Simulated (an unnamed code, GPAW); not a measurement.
# Polarisability and absorbance of two-dimensional ZnCl2 (model structure), part 2 of 2

Wanted: the polarisability per area and the absorbance of a ZnCl2 (model structure) sheet. The cell was made here by substitution or stacking, whether or not such a phase is known. The cell is first relaxed with the unnamed code.

GPAW 26.7.0; DFT, PBE, plane-wave PAW (GPAW data sets), scalar-relativistic, RPA, optical limit.

So far: Starting point; Relaxation.

## (3) Ground state

First the ground state: is it a metal or has it a gap?

This step: DFT, PBE, plane-wave PAW (GPAW data sets), scalar-relativistic, ground state (GPAW 26.7.0).

The cell differs from the one that the last finished run ended in (c 29.221 → 18.874 Å).

gs.py

```python
from ase import Atoms
from ase.dft.bandgap import bandgap
from gpaw import GPAW, PW, FermiDirac

atoms = Atoms(['Zn', 'Cl', 'Cl'],
              cell=[[3.601201651600, 0.004654571700, 0.000000000000],
                    [1.792593453200, 3.120863239100, 0.000000000000],
                    [0.000000000000, 0.000000000000, 18.873966840000]],
              scaled_positions=[[0.667170910000, 0.665493020000, 0.500000000000],
                                [0.999993812300, 0.998836048200, 0.572471429500],
                                [0.334348007700, 0.332149991800, 0.427528570500]],
              pbc=[True, True, False])
atoms.calc = GPAW(mode=PW(500), xc='PBE', kpts={'size': (7, 7, 1), 'gamma': True},
                  occupations=FermiDirac(0.05), maxiter=150, txt='gs.txt')
print('energy (eV)', atoms.get_potential_energy())
print('Fermi level (eV)', atoms.calc.get_fermi_level())
print('valence electrons', atoms.calc.get_number_of_electrons())
print('gap (eV)', bandgap(atoms.calc, output=None)[0])
print('direct gap (eV)', bandgap(atoms.calc, direct=True, output=None)[0])
atoms.calc.write('gs.gpw')
```

On the command line:

```
$ OMP_NUM_THREADS=1 python gs.py
```

Numbers of over 12 decimals in the logs are rounded to 6 here.

The program printed:

```text
__  _  _
 | _ |_)|_||  |
 |__||  | ||/\| - 26.7.0

Versions:
  Python: 3.12.14
  ASE:    3.29.0
  Numpy:  2.5.5
  Scipy:  1.18.1
  Libxc:  7.0.0

Input parameters:
  mode=PW(ecut=500.0),
  kpts=MonkhorstPack(size=(7, 7, 1), gamma=True),
  maxiter=150,
  occupations=Occupations(name='fermi-dirac', width=0.05, fixmagmom=False),
  xc=XC(name='PBE')

Diagonalizing LCAO Hamiltonian
Converting LCAO to pw mode

                  Cl

             Zn

       Cl

Atoms  # Å, Bohr magnetons
|   | symbol |        x |        y |         z |    initial magnetic moments |
| 0 |     Zn | 3.595575 | 2.080018 |  9.436983 | ( 0.0000,  0.0000,  0.0000) |
| 1 |     Cl | 5.391686 | 3.121885 | 10.804807 | ( 0.0000,  0.0000,  0.0000) |
| 2 |     Cl | 1.799464 | 1.038151 |  8.069160 | ( 0.0000,  0.0000,  0.0000) |

Unit cell  # Å
| periodic |        x |        y |         z |   lengths |    angles |
|      yes | 3.601202 | 0.004655 |  0.000000 |  3.601205 | 90.000000 |
|      yes | 1.792593 | 3.120863 |  0.000000 |  3.599052 | 90.000000 |
|       no | 0.000000 | 0.000000 | 18.873967 | 18.873967 | 60.053305 |

Number of symmetries: 1
Symmetry operations  # r_c * U_cc + t_c -> r_c
|   | kind |            matrix            |
| 0 |  E   |  1, 0, 0,  0, 1, 0,  0, 0, 1 |

BZ-sampling:
  Number of BZ points: 49
  Number of IBZ points: 25

  Monkhorst-Pack size: [7, 7, 1]
  Monkhorst-Pack shift: [0, 0, 0]

K-points  # in reciprocal-cell coordinates
|     |                                coordinates |     weight |
|   0 | (  0.00000000,   0.00000000,   0.00000000) | 0.02040816 |
|   1 | (  0.00000000,   0.14285714,   0.00000000) | 0.04081633 |
|   2 | (  0.00000000,   0.28571429,   0.00000000) | 0.04081633 |
|   3 | (  0.00000000,   0.42857143,   0.00000000) | 0.04081633 |
|   4 | (  0.14285714,  -0.42857143,   0.00000000) | 0.04081633 |
|   5 | (  0.14285714,  -0.28571429,   0.00000000) | 0.04081633 |
|   6 | (  0.14285714,  -0.14285714,   0.00000000) | 0.04081633 |
|   7 | (  0.14285714,   0.00000000,   0.00000000) | 0.04081633 |
|   8 | (  0.14285714,   0.14285714,   0.00000000) | 0.04081633 |
|   9 | (  0.14285714,   0.28571429,   0.00000000) | 0.04081633 |
| ... |                                            |            |
|  24 | (  0.42857143,   0.42857143,   0.00000000) | 0.04081633 |

Plane wave coefficients: 5461
Cutoff: 500.0 eV

Spin-components: 1 (collinear spins)
Bands:           17
Projectors:      16
Spin-degeneracy: 2
Datatype:        complex128

Parallelization:
  kpt:    1
  domain: 1
  band:   1

Density:
  Valence electrons: 26.0
  Components: 1
  Grid points: [20 20 98]
  Charge: 0.0  # |e|

Potential:
  Grid points: [20 20 98]

species:
  Zn:
    name:    Zinc
    id:
    Z:       30.0
    valence: 12
    core:    18
    charge:  0.0  # [|e|]
    compensation charges:
      type: gauss
      rc: 0.37  # [Å]
      lmax: 2
    cutoffs:
      filter: 2.14  # [Å]
      core: 2.28  # [Å]
    projectors
    | kind |    occ | energy [eV] | rcut [Å] |
    |   4s |  2.000 |      -5.977 |    1.286 |
    |   4p |  0.000 |      -1.117 |    1.270 |
    |   3d | 10.000 |     -10.142 |    1.180 |
    |    s |        |      21.234 |    1.286 |
    |    p |        |      26.095 |    1.270 |
    |    d |        |      17.070 |    1.180 |

    Using partial waves for Zn as LCAO basis

  Cl:
    name:    Chlorine
    id:
    Z:       17.0
    valence: 7
    core:    10
    charge:  0.0  # [|e|]
    compensation charges:
      type: gauss
      rc: 0.25  # [Å]
      lmax: 2
    cutoffs:
      filter: 1.40  # [Å]
      core: 1.49  # [Å]
    projectors
    | kind |    occ | energy [eV] | rcut [Å] |
    |   3s |  2.000 |     -20.689 |    0.794 |
    |   3p |  5.000 |      -8.594 |    0.794 |
    |    s |        |       6.523 |    0.794 |
    |    p |        |      18.617 |    0.794 |
    |    d |        |       0.000 |    0.794 |

    Using partial waves for Cl as LCAO basis

Reference energy: -73971.225444  # eV

eigensolver:
  PPCG
  Converge bands: occupied
  niter=2

density mixing:
  MSR1-Mixer
  Pratt-step length: 0.05
  Maximum mixing coefficient: 0.75
  Old densities: 10
  SVD Regularization: 0.005
  Good broyden scale: 1.0
  Trust region scale: 1.0
  Backstep threshold: 4.0
  History deletion threshold: 6.0
  Fourier metric: weight=20.0, sigma=0.015

occupation numbers:
  Fermi-Dirac:
    width: 0.0500  # eV

poisson solver:
  ecut: 4000.0  # eV

xc functional:
  name: PBE with 2 nearest neighbor stencil

convergence criteria:
- Maximum [total energy] change in last 3 cyles: 0.0005 eV / valence electron
- Maximum integral of absolute [dens]ity change: 0.0001 electrons / valence electron
- Maximum integral of absolute [eigenst]ate change: 4e-08 eV^2 / valence electron
maximum number of iterations: 150

SCF iterations
|iter     |      energy | eigst |  dens |
|iter:   1||   -8.520176 | +0.03 |       |
|iter:   2||   -8.424847 | -1.19 | -1.25 |
|iter:   3||   -8.055585 | -0.91 | -1.29 |
|iter:   4||   -8.049888 | -1.62 | -1.80 |
|iter:   5||   -8.050983c| -3.31 | -2.26 |
|iter:   6||   -8.051032c| -4.15 | -3.01 |
|iter:   7||   -8.051046c| -4.63 | -3.62 |
|iter:   8||   -8.051048c| -5.51 | -4.03c|
|iter:   9||   -8.051048c| -6.33 | -4.87c|
|iter:  10||   -8.051048c| -7.27 | -5.15c|
|iter:  11||   -8.051048c| -7.62c| -5.57c|

Converged in 11 steps
Energy contributions relative to reference atoms: (reference = -73971.225444)

Energy contributions:
  Kinetic:          16.556706
  Coulomb:         -14.387513
  Zero:              0.005307
  External:          0.000000
  Xc:              -10.225549
  Entropy:          -0.000000
  Spinorbit:         0.000000
  ----------------------------
  Free energy:      -8.051048
  Extrapolated:     -8.051048

dipole moment: (20.577369, 11.862800, 0.000021)  # |e|*Ang

Fermi level: -2.472
Eigenvalues  # (at kpt = [0.000, 0.000, 0.000])
| band index |      eig [eV] | occ [0-2] |
|          0 |       -19.138 |     2.000 |
|        ... |               |           |
|          5 |        -9.577 |     2.000 |
|          6 |        -9.577 |     2.000 |
|          7 |        -8.063 |     2.000 |
|          8 |        -5.786 |     2.000 |
|          9 |        -5.508 |     2.000 |
|         10 |        -5.506 |     2.000 |
|         11 |        -5.101 |     2.000 |
|         12 |        -5.094 |     2.000 |
|         13 |        -0.617 |     0.000 |
|         14 |         1.444 |     0.000 |
|         15 |         2.455 |     0.000 |
|         16 |         2.533 |     0.000 |

Gap: 4.468 eV
Transition (v -> c):
  (s=0, k=7, n=12, [0.14, 0.00, 0.00]) -> (s=0, k=0, n=13, [0.00, 0.00, 0.00])
Direct/indirect transitions are different
Direct gap: 4.477 eV
Transition at: (s=0, k=0, n=12, [0.00, 0.00, 0.00])
vacuum-level: 2.801  # V

--- standard output ---
energy (eV) -8.051048
Fermi level (eV) -2.471911
valence electrons 26.0
gap (eV) 4.468130
direct gap (eV) 4.477369
```

Read-outs, printed or worked out from the files:

| Quantity | Value |
| --- | --- |
| energy | -8.051 eV |
| Fermi energy | -2.472 eV |
| gap on the k-mesh | 4.468 eV |
| direct gap on the mesh | 4.477 eV |
| electrons | 26 |

There is a gap, 4.47 eV on this mesh (points off the mesh can give less), so no carriers' term is needed.

## (4) Bands for the response

At the fixed density, many empty bands are solved on the mesh of the response, since the spectrum sums over them.

This step: DFT, PBE, plane-wave PAW (GPAW data sets), scalar-relativistic, bands at fixed density (GPAW 26.7.0).

nscf.py

```python
from ase.dft.bandgap import bandgap
from gpaw import GPAW, FermiDirac

calc = GPAW('gs.gpw').fixed_density(kpts={'size': (18, 18, 1), 'gamma': True}, nbands=56, convergence={'bands': 50},
                                    occupations=FermiDirac(0.001), txt='nscf.txt')
print('gap (eV)', bandgap(calc, output=None)[0])
print('direct gap (eV)', bandgap(calc, direct=True, output=None)[0])
print('top band over the Fermi level (eV)', min(calc.get_eigenvalues(kpt=k)[49] for k in range(len(calc.get_ibz_k_points()))) - calc.get_fermi_level())
calc.write('full.gpw', mode='all')
```

On the command line:

```
$ OMP_NUM_THREADS=1 python nscf.py
```

The program printed:

```text
Diagonalizing LCAO Hamiltonian
Converting LCAO to pw mode
convergence criteria:
- Maximum integral of absolute [eigenst]ate change: 4e-08 eV^2 / valence electron
maximum number of iterations: 150

SCF iterations
|iter     |      energy | eigst |  dens |
|iter:   1||             | +3.77 |       |
|iter:   2||             | +2.49 |       |
|iter:   3||             | +2.02 |       |
|iter:   4||             | +1.32 |       |
|iter:   5||             | +0.80 |       |
|iter:   6||             | +0.00 |       |
|iter:   7||             | -0.59 |       |
|iter:   8||             | -1.35 |       |
|iter:   9||             | -1.95 |       |
|iter:  10||             | -2.67 |       |
|iter:  11||             | -3.25 |       |
|iter:  12||             | -3.86 |       |
|iter:  13||             | -4.38 |       |
|iter:  14||             | -4.87 |       |
|iter:  15||             | -5.40 |       |
|iter:  16||             | -5.84 |       |
|iter:  17||             | -6.34 |       |
|iter:  18||             | -6.80 |       |
|iter:  19||             | -7.28 |       |
|iter:  20||             | -7.66c|       |
SCF steps: 20
  __  _  _
 | _ |_)|_||  |
 |__||  | ||/\| - 26.7.0

Versions:
  Python: 3.12.14
  ASE:    3.29.0
  Numpy:  2.5.5
  Scipy:  1.18.1
  Libxc:  7.0.0

Input parameters:
  mode=PW(ecut=500.0),
  convergence={'bands': 50},
  gpts=array([20, 20, 98]),
  kpts=MonkhorstPack(size=(18, 18, 1), gamma=True),
  maxiter=150,
  nbands=56,
  occupations=Occupations(name='fermi-dirac', width=0.001, fixmagmom=False),
  parallel={},
  xc=XC(name='PBE')

--- standard output ---
gap (eV) 4.467131
direct gap (eV) 4.477369
top band over the Fermi level (eV) 18.536102
```

Numbers from this step:

| Quantity | Value |
| --- | --- |
| gap on the k-mesh | 4.467 eV |

## (5) Dielectric function, RPA

Transitions between filled and empty bands, summed over the zone, give the optical response, so mesh, band count and broadening shape it.

The induced potential is part of this response.

This step: DFT, PBE, plane-wave PAW (GPAW data sets), scalar-relativistic, RPA, optical limit (GPAW 26.7.0).

df.py

```python
from gpaw.response.df import DielectricFunction

df = DielectricFunction('full.gpw', frequencies={'type': 'nonlinear', 'domega0': 0.03, 'omega2': 8},
                        ecut=60,
                        eta=0.2,
                        nbands=50,
                        truncation='2D',
                        txt='df.txt')
for direction in ['x', 'z']:
    df.get_polarizability(xc='RPA', direction=direction, filename=f'df_{direction}.csv')
```

On the command line:

```
$ OMP_NUM_THREADS=1 python df.py
```

The program printed:

```text
Using integrator: PointIntegrator
NonLinearFrequencyDescriptor(from 0.000 to 37.517 eV, 426 points)
Nonperiodic BCs:  [False False  True]
Using integrator: PointIntegrator
NonLinearFrequencyDescriptor(from 0.000 to 37.517 eV, 426 points)
Nonperiodic BCs:  [False False  True]

Calculating chi0 body with:
    Ground state adapter containing:
    Number of spins: 1
    Number of kpoints: 324
    Number of irreducible kpoints: 164
    Number of completely occupied states: 13
    Number of partially occupied states: 13

    Linear response parametrization:
    q_c: [0.0, 0.0, 0.0]
    Number of frequency points: 426
    Planewave cutoff: 60.0
    Number of bands: 50
    Number of planewaves: 215
    Broadening (eta): 0.2

Integrating chi0 body.

Symmetries of q_c:
    Direct symmetries (Uq -> q): 1
    Indirect symmetries (TUq -> q): 1
In total 2 allowed symmetries.

164 groups of equivalent kpoints. 49.382716% reduction.

Integral kind: spectral function

Calculating chi0 optical extensions with:
    Ground state adapter containing:
    Number of spins: 1
    Number of kpoints: 324
    Number of irreducible kpoints: 164
    Number of completely occupied states: 13
    Number of partially occupied states: 13

    Linear response parametrization:
    Number of frequency points: 426
    Planewave cutoff: 60.0
    Number of bands: 50
    Number of planewaves: 215
    Broadening (eta): 0.2
Integrating chi0 head and wings.

Symmetries of q_c:
    Direct symmetries (Uq -> q): 1
    Indirect symmetries (TUq -> q): 1
In total 2 allowed symmetries.

164 groups of equivalent kpoints. 49.382716% reduction.

Integral kind: spectral function wings
```

Read-outs, printed or worked out from the files:

```
static polarisability along x : 1.170 Å
strongest absorbance peak     : 7.627 eV
peak absorbance               : 12.40 %
```

Some rows of df_x.csv (energy; Re and Im without local fields; Re and Im with them):

```text
0.000000, 1.407810, 0.000000, 1.169607, -0.000000
0.460735, 1.412590, 0.004182, 1.173512, 0.003418
0.943989, 1.428165, 0.008821, 1.186245, 0.007214
1.451455, 1.457224, 0.014312, 1.210022, 0.011720
1.984998, 1.504185, 0.021326, 1.248515, 0.017502
2.546682, 1.576716, 0.031168, 1.308139, 0.025676
3.138794, 1.689454, 0.046866, 1.401286, 0.038874
3.763875, 1.875542, 0.077853, 1.556544, 0.065511
4.424758, 2.238450, 0.184590, 1.865748, 0.162288
5.124608, 2.547644, 0.865229, 2.083360, 0.797669
5.866977, 2.785834, 1.362054, 2.121654, 1.087666
6.655862, 1.588755, 2.508814, 1.392297, 2.095455
7.495775, 1.271131, 3.469661, 1.136006, 2.810484
8.391833, -0.026833, 1.608977, -0.344436, 1.405065
9.349861, 0.153096, 2.125804, -0.009493, 1.460421
10.376517, -0.397777, 2.251625, -0.054025, 1.551862
11.479449, -0.900220, 1.748020, -0.292833, 1.287374
12.667487, -0.870984, 1.162642, -0.440669, 0.974765
13.950874, -0.779476, 0.735652, -0.541528, 0.667997
```

The absorbance of the free sheet, E ∥ x has structure finer than the step of the table below, so its rows give means over 0.5 eV, whole bins alone (the curve runs from 0 to 15.0 eV). Peaks (eV: height): 7.61: 12.4, 10.38: 9.28.

Values under the direct gap are tails of Lorentzian lines. Table of absorbance of the free sheet, E ∥ x by photon energy; means over each step:

photon energy (eV), absorbance of the free sheet, E ∥ x (%) and a bar:
```
      0.5        0.0 
      1.0        0.0 
      1.5        0.0 
      2.0        0.0 
      2.5        0.0 
      3.0        0.1 
      3.5        0.1 
      4.0        0.2 #
      4.5        0.6 ##
      5.0        2.1 #####
      5.5        3.2 #########
      6.0        4.7 ############
      6.5        8.1 #####################
      7.0        8.1 #####################
      7.5       11.3 ##############################
      8.0       10.6 ############################
      8.5        7.0 ###################
      9.0        7.1 ###################
      9.5        7.5 ####################
     10.0        7.7 #####################
     10.5        9.0 ########################
     11.0        7.7 ####################
     11.5        8.3 ######################
     12.0        7.3 ###################
     12.5        7.3 ###################
     13.0        7.0 ###################
     13.5        6.7 ##################
     14.0        5.6 ###############
     14.5        5.5 ###############
```

Values under the direct gap are tails of Lorentzian lines. The Im polarisability per area by photon energy; read off at these points:

| photon energy (eV) | E ∥ x (Å) | E ∥ z (Å) |
| --- | --- | --- |
| 0.00 | 0 | 0 |
| 0.50 | 0.00372 | 2.3e-4 |
| 1.00 | 0.00768 | 4.6e-4 |
| 1.50 | 0.0122 | 7.0e-4 |
| 2.00 | 0.0177 | 9.7e-4 |
| 2.50 | 0.0249 | 0.00126 |
| 3.00 | 0.0351 | 0.00162 |
| 3.50 | 0.0516 | 0.00206 |
| 4.00 | 0.0843 | 0.00268 |
| 4.50 | 0.192 | 0.00379 |
| 5.00 | 0.692 | 0.00739 |
| 5.50 | 0.982 | 0.0197 |
| 6.00 | 1.19 | 0.0266 |
| 6.50 | 2.21 | 0.0279 |
| 7.00 | 1.90 | 0.0281 |
| 7.50 | 2.82 | 0.0239 |
| 7.61 | 2.93 | 0.0277 |
| 8.00 | 2.43 | 0.0577 |
| 8.50 | 1.32 | 0.101 |
| 9.00 | 1.29 | 0.0963 |
| 9.28 | 1.48 | 0.105 |
| 9.50 | 1.34 | 0.120 |
| 10.00 | 1.29 | 0.109 |
| 10.38 | 1.55 | 0.111 |
| 10.50 | 1.51 | 0.114 |
| 11.00 | 1.14 | 0.151 |
| 11.50 | 1.28 | 0.160 |
| 12.00 | 1.01 | 0.151 |
| 12.50 | 1.01 | 0.134 |
| 13.00 | 0.903 | 0.123 |
| 13.50 | 0.854 | 0.147 |
| 14.00 | 0.654 | 0.216 |
| 14.50 | 0.643 | 0.235 |

Table of Re polarisability per area by photon energy:

| photon energy (eV) | E ∥ x (Å) | E ∥ z (Å) |
| --- | --- | --- |
| 0.0 | 1.17 | 0.300 |
| 0.5 | 1.17 | 0.300 |
| 1.0 | 1.19 | 0.301 |
| 1.5 | 1.21 | 0.302 |
| 2.0 | 1.25 | 0.304 |
| 2.5 | 1.30 | 0.307 |
| 3.0 | 1.38 | 0.311 |
| 3.5 | 1.48 | 0.315 |
| 4.0 | 1.64 | 0.321 |
| 4.5 | 1.92 | 0.329 |
| 5.0 | 2.16 | 0.340 |
| 5.5 | 1.97 | 0.349 |
| 6.0 | 2.25 | 0.343 |
| 6.5 | 1.61 | 0.355 |
| 7.0 | 1.29 | 0.358 |
| 7.5 | 1.12 | 0.384 |
| 8.0 | -0.292 | 0.413 |
| 8.5 | -0.177 | 0.393 |
| 9.0 | 0.165 | 0.389 |
| 9.5 | -0.0707 | 0.394 |
| 10.0 | 0.140 | 0.370 |
| 10.5 | -0.181 | 0.396 |
| 11.0 | -0.283 | 0.403 |
| 11.5 | -0.308 | 0.383 |
| 12.0 | -0.456 | 0.365 |
| 12.5 | -0.402 | 0.371 |
| 13.0 | -0.448 | 0.403 |
| 13.5 | -0.521 | 0.459 |
| 14.0 | -0.528 | 0.475 |
| 14.5 | -0.450 | 0.461 |

## (6) Outcome

| Property | Result |
| --- | --- |
| static polarisability along x | 1.17 Å |
| strongest absorbance peak | 7.63 eV |
| peak absorbance | 12.4 % |

**Reading.** At this level (PBE, RPA) the ZnCl2 sheet has a static in-plane polarisability of 1.17 Å and absorbs 0.0 % of green light at normal incidence. In the base run the highest peak of the absorbance is 12.4 % of normally incident light, at 7.63 eV (E ∥ x, up to 15 eV). On the mesh the gap is 4.47 eV and the least direct gap 4.48 eV. Excitons and phonon-assisted transitions are missing; PBE gaps are as a rule too small, which pulls the onset down and the polarisability up. The sum runs over mesh points, so small or evenly spaced maxima can still be ripples of the mesh. GPAW gives the polarisability directly, with the Coulomb interaction cut off across the sheet. In this version of GPAW the matrix elements of the optical limit are incomplete, which can lower ε − 1 by up to a tenth where first-row anions or d states rule, and shift it by more in d metals.

[Machine, clock and banner lines and Python warnings are left out of the logs.]

[Logs are printed without paths, hosts, clocks, repeated set-up lines and the standing remarks that a program may print on its own settings, such as how far it seeks lower states.]

[Hosts, paths, dates, database ids (printed as entryN), source tags and the programs' standing remarks are cut or masked in the printed files.]
